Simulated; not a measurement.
# Calculated records

```
TiAl3 (I4/mmm) as a reference phase
1.0
    -1.90783    1.90783    4.27583
     1.90783   -1.90783    4.27583
     1.90783    1.90783   -4.27583
Ti Al
1 3
Direct
  0.00000 0.00000 0.00000
  0.50000 0.50000 0.00000
  0.75000 0.25000 0.50000
  0.25000 0.75000 0.50000
# method: plane-wave PAW DFT, PBEsol; relaxation of a reference phase for chemical potentials; PAW set soft_1
# program: unnamed code
# settings: cutoff 420 eV, 14×14×14 k-mesh, smearing width 0.05 eV, PAW set soft 1
# cost: 1 run, 9.7 s in all on 4 threads of Arm Neoverse V2, shared host (the runs of this entry)
# formation energy from Ti (hcp) and Al (fcc): -0.400 eV/atom
# volume per atom, start and end: 15.63 and 15.56 Å³
# cell vectors at the end, lengths: 5.056, 5.056, 5.056 Å
```

[Logs are printed without paths, hosts, clocks, repeated set-up lines and the standing remarks that a program may print on its own settings, such as how far it seeks lower states.]

[Hosts, paths, dates, database ids (printed as entryN), source tags and the programs' standing remarks are cut or masked in the printed files.]
